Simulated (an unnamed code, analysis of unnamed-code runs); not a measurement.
# SnO2 (P4_2/mnm), nudged elastic band: V_O hop (2.9 Å) (q = 0), part 5 of 5

Wanted: path and barrier of a jump of O in SnO2 (P4_2/mnm) at charge 0. The case: V_O hop (2.9 Å), in a cell of 72 host atoms with 1 O taken out.

unnamed code; plane-wave PAW DFT, PBEsol; nudged elastic band between two relaxed defect structures; PAW set soft_1.

So far, barrier forward (eV): step 4 (nudged elastic band, charge 0, PBEsol) 1.80; step 6 (barrier from single points, PBEsol, denser k-mesh) 1.79; step 8 (barrier from single points, LDA, LDA PBEsol, analysis of unnamed-code runs) 1.73.

## 10. Single point at the end point, r2SCAN

The same for the end of the band.

This step: plane-wave PAW DFT, r2SCAN; single point of a defect supercell on a structure of the PBEsol path; PAW set soft_1.

q0.end.r2scan/input.yaml reads:

```yaml
crystal:
  lattice:
    - [9.53562392, 0.0, 0.0]
    - [0.0, 9.53562392, 0.0]
    - [0.0, 0.0, 9.63570775]
  atoms:
    - { symbol: Sn, position: [0.2520046, 0.25243762, 0.16855285] }
    - { symbol: Sn, position: [0.00070475, 0.00120581, -7.017e-05] }
[... 4 atom lines left out ...]
    - { symbol: Sn, position: [0.25201516, 0.25252219, 0.49798587] }
[... 1 atom line left out ...]
    - { symbol: O, position: [0.09862784, 0.40699467, 0.49817729] }
[... 2 atom lines left out ...]
    - { symbol: O, position: [0.39899841, 0.59313368, 0.49890684] }
[... 5 atom lines left out ...]
    - { symbol: O, position: [0.34702844, 0.34753355, 0.66824075] }
[... 3 atom lines left out ...]
    - { symbol: O, position: [0.39837304, 0.59241747, 0.1676678] }
[... 2 atom lines left out ...]
    - { symbol: Sn, position: [0.24872358, 0.75059156, 0.49990144] }
[... 2 atom lines left out ...]
    - { symbol: O, position: [0.15146241, 0.65455584, 0.33326366] }
[... 9 atom lines left out ...]
    - { symbol: O, position: [0.59191308, 0.39886312, 0.16765952] }
[... 5 atom lines left out ...]
    - { symbol: O, position: [0.59267998, 0.39943, 0.49889997] }
[... 16 atom lines left out ...]
    - { symbol: Sn, position: [0.50200465, 0.50247175, 0.33335008] }
[... 2 atom lines left out ...]
    - { symbol: O, position: [0.65305791, 0.65357207, 0.33314539] }
[... 2 atom lines left out ...]
    - { symbol: Sn, position: [0.49942825, 0.49989725, 0.66721348] }
[... 3 atom lines left out ...]
    - { symbol: O, position: [0.84714435, 0.84758007, 0.66765703] }
basis:
  ecutwfc: 500
  xc_grid: 2
hamiltonian:
  xc: r2scan
  pseudopotentials: { kind: paw, paw: { folder: soft_1 } }
kpoints:
  mp_grid: { grid: [1, 1, 1], shift: [0.25, 0.25, 0.25] }
scf:
  occupations: { method: fixed }
  max_iter: 150
output:
  forces: true
  eigenvalues: true
checkpoint:
  write: "../q0.end.r2scan.run"
  compress: false
  write_wavefunctions: false
  write_every: 100000
```

On the command line:

```sh
> dft run input.yaml --threads 4 --pin off --max-ram 8478MiB --backend cpu --events-out ev --progress --plain --runs-dir out
```

Numbers of over 12 decimals in the logs are rounded to 6 here.

The log of the run:

```text
[... repeated set-up lines and file paths are left out, and long positions are rounded to six places ...]
Engine: dft, aarch64-unknown-linux-gnu
Pseudopotentials: kind: paw
Pseudopotential: Sn, paw, valence charge 14, recommended cutoff 500 eV (meta_gga), soft_1/Sn.paw
Pseudopotential: O, paw, valence charge 6, recommended cutoff 500 eV (meta_gga), soft_1/O.paw
Functional definition: r2SCAN
  parameter k0 = 0.174
  parameter k1 = 0.065
  parameter a1 = 4.9479
  exchange = r2scan_x(k0 = k0, k1 = k1, a1 = a1)
  correlation = r2scan_c
Crystal: 71 atoms, lattice volume = 876.157 Å³
Basis set: ecut = 500 eV, 22255 PW (Γ), exchange–correlation on 144×144×144 points (8 copies of the dense FFT grid, shifted against one another)
Bands: 380, of which v1, the nominal top of the filled ones, is band 309 counted from 1 (308 counted from 0)
Symmetry: 1 space group operations
Space group: P1 (ITA 1), of the structure as read, at distance tolerance 9.6e-5 Å
k-points: 1
[...]
atom   2  Sn     0.02336746     0.02555041     0.01528325
  [... 4 atoms left out ...]
  atom   7  Sn     0.11033449     0.10712076    -0.22854686
  [... 1 atom left out ...]
  atom   9  O     -0.09388028     0.01793761     0.06720234
  [... 2 atoms left out ...]
  atom  12  O      0.00941217     0.10559891     0.07023071
  [... 5 atoms left out ...]
  atom  18  O      0.02914924     0.02792029     0.08078392
  [... 3 atoms left out ...]
  atom  22  O      0.01758113     0.11277176    -0.06480581
  [... 2 atoms left out ...]
  atom  25  Sn     0.02494528    -0.03458398    -0.01829292
  [... 2 atoms left out ...]
  atom  28  O     -0.02896551     0.02226318     0.00373214
  [... 15 atoms left out ...]
  atom  44  O      0.10242599     0.01317048     0.07119329
  [... 16 atoms left out ...]
  atom  61  Sn    -0.17785992    -0.17882273    -0.00525930
  [... 5 atoms left out ...]
  atom  67  Sn    -0.03970414    -0.04045243    -0.05976340
  [... 4 atoms left out ...]
  max |Σ_I F_I| component: 2.49e-3 eV/Å
--- Band table (eV) ---
  k-point 0: bands = ["-12.8858", "-12.8843", "-12.8512", "-12.7967", [... 350 left out ...] "18.4020", "18.5635", "18.5736", "18.6767"]
[key lines of the parts left out:]
SCF converged after 10 iterations
Free energy (F): -171660.238574 eV
Fermi energy:    10.130003 eV
```

Elapsed: 37 s, on 4 threads of Arm Neoverse V1, shared host; peak memory 2.4 GiB.

The run was cut off at the time limit after its SCF loop had closed; no result of it is taken.

## 11. Single point at the top of the path, PBEsol

A single point at the top of the band gives the levels near the gap and the populations there.

This step: plane-wave PAW DFT, PBEsol; single point of a defect supercell on a structure of the PBEsol path; PAW set soft_1.

q0.top.probe/input.yaml reads:

```yaml
crystal:
  lattice:
    - [9.53562392, 0.0, 0.0]
    - [0.0, 9.53562392, 0.0]
    - [0.0, 0.0, 9.63570775]
  atoms:
    - { symbol: Sn, position: [0.24195261, 0.24469989, 0.15930436] }
    - { symbol: Sn, position: [0.00048593, -0.00576345, -0.00120888] }
[... 4 atom lines left out ...]
    - { symbol: Sn, position: [0.25422333, 0.26663826, 0.50358316] }
[... 1 atom line left out ...]
    - { symbol: O, position: [0.08379952, 0.39865016, 0.50184254] }
[... 2 atom lines left out ...]
    - { symbol: O, position: [0.34559754, 0.46236298, 0.43516814] }
[... 5 atom lines left out ...]
    - { symbol: O, position: [0.35242915, 0.34341635, 0.67832656] }
[... 3 atom lines left out ...]
    - { symbol: O, position: [0.40357174, 0.59252761, 0.16537198] }
[... 2 atom lines left out ...]
    - { symbol: Sn, position: [0.24071315, 0.75088732, 0.49787184] }
[... 2 atom lines left out ...]
    - { symbol: O, position: [0.14489752, 0.65899677, 0.33071633] }
[... 9 atom lines left out ...]
    - { symbol: O, position: [0.59287117, 0.39419109, 0.16311979] }
[... 5 atom lines left out ...]
    - { symbol: O, position: [0.60997824, 0.41024909, 0.49956816] }
[... 16 atom lines left out ...]
    - { symbol: Sn, position: [0.51665056, 0.49941959, 0.32628149] }
[... 2 atom lines left out ...]
    - { symbol: O, position: [0.64957097, 0.66148736, 0.33510127] }
[... 2 atom lines left out ...]
    - { symbol: Sn, position: [0.50588324, 0.49092529, 0.66799154] }
[... 3 atom lines left out ...]
    - { symbol: O, position: [0.84859608, 0.84866595, 0.66862405] }
basis:
  ecutwfc: 420
  xc_grid: 2
hamiltonian:
  xc: pbesol
  pseudopotentials: { kind: paw, paw: { folder: soft_1 }, xc_functional: pbe }
kpoints:
  mp_grid: { grid: [1, 1, 1], shift: [0.25, 0.25, 0.25] }
scf:
  occupations: { method: fixed }
  max_iter: 150
output:
  forces: true
  eigenvalues: true
  eigenstates: { localisation: true }
  populations: true
  write_density: true
  write_potential: true
  volumetric_format: npy
  elf: true
checkpoint:
  write: "../q0.top.probe.run"
  compress: false
  write_wavefunctions: false
  write_every: 100000
```

The log of the run:

```text
[... repeated set-up lines and file paths are left out, and long positions are rounded to six places ...]
Engine: dft, aarch64-unknown-linux-gnu
Pseudopotentials: kind: paw
Pseudopotential: Sn, paw, valence charge 14, recommended cutoff 420 eV (normal), soft_1/Sn.paw
Pseudopotential: O, paw, valence charge 6, recommended cutoff 420 eV (normal), soft_1/O.paw
Functional definition: PBEsol
  exchange = pbesol_x
  correlation = pbesol_c
Crystal: 71 atoms, lattice volume = 876.157 Å³
Basis set: ecut = 420 eV, 17081 PW (Γ), exchange–correlation on 128×128×144 points (8 copies of the dense FFT grid, shifted against one another)
Bands: 380, of which v1, the nominal top of the filled ones, is band 309 counted from 1 (308 counted from 0)
Symmetry: 1 space group operations
Space group: P1 (ITA 1), of the structure as read, at distance tolerance 9.6e-5 Å
k-points: 1
Non-local potential: Sn, projectors of the file, l = 0: 2, l = 1: 2, l = 2: 2, l = 3: 1
[...]
[... 15 atoms left out ...]
  atom  44  O     -0.00465446     0.00935483    -0.00511570
  [... 16 atoms left out ...]
  atom  61  Sn    -0.00700851    -0.00154740    -0.01980144
[...]
atom  67  Sn    -0.01249045    -0.00605382     0.00709892
[...]
max |Σ_I F_I| component: 1.65e-5 eV/Å
--- Band table (eV) ---
  k-point 0: bands = ["-11.8921", "-11.8716", "-11.8194", "-11.7919", [... 372 left out ...] "19.6468", "19.7056", "19.7286", "19.7909"]
--- Löwdin populations: 71 sites ---
  site symbol       q [e]
     0     Sn     12.4212
     1     Sn     12.2954
[...]
6     Sn     12.3767
  [... 1 atom left out ...]
     8      O      6.7914
[...]
11      O      6.7661
[...]
17      O      6.7881
[...]
21      O      6.7941
[...]
24     Sn     12.4101
[...]
27      O      6.7796
  [... 15 atoms left out ...]
    43      O      6.7816
  [... 16 atoms left out ...]
    60     Sn     12.3706
  [... 5 atoms left out ...]
    66     Sn     12.3962
  [... 4 atoms left out ...]
  spilling = 0.004864 (of n_electrons = 618.000000)
[key lines of the parts left out:]
SCF converged after 12 iterations
Free energy (F): -169154.761002 eV
Fermi energy:    10.665390 eV
```

Wall time 40 s (4 threads); peak memory 1.9 GiB.

The run was cut off at the time limit after its SCF loop had closed; no result of it is taken.

## 12. Summary of results

```yaml
barrier_forward: 1.80 eV
barrier_backward: 1.85 eV
end_less_start: -0.04 eV
hop_length: 2.87 Å
band_iterations_as_the_log_counts_them: 7
barrier_from_single_points_pbesol_denser_k_mesh: 1.79 eV
barrier_from_single_points_lda: 1.73 eV
```

The top of the band lies 1.80 eV above the start and 1.85 eV above the end. On the mesh of more k-points the top lies 1.79 eV above the start and 1.79 eV above the end, so the band's own sampling is not converged. At the top O12 stands 1.97 Å from its nearest Sn, 0.10 Å closer than at the start. Across functionals on this path (PBEsol 1.805 and LDA 1.735 eV) the forward values spread by 0.070 eV. The order of the top as a saddle was not checked for all atoms, so a bent path could be lower. Keep in mind: one k-point off the zone centre stands for the whole zone; spin–orbit coupling, which can matter with heavy atoms, is left out.

[Logs are printed without paths, hosts, clocks, repeated set-up lines and the standing remarks that a program may print on its own settings, such as how far it seeks lower states.]

[Hosts, paths, dates, database ids (printed as entryN), source tags and the programs' standing remarks are cut or masked in the printed files.]
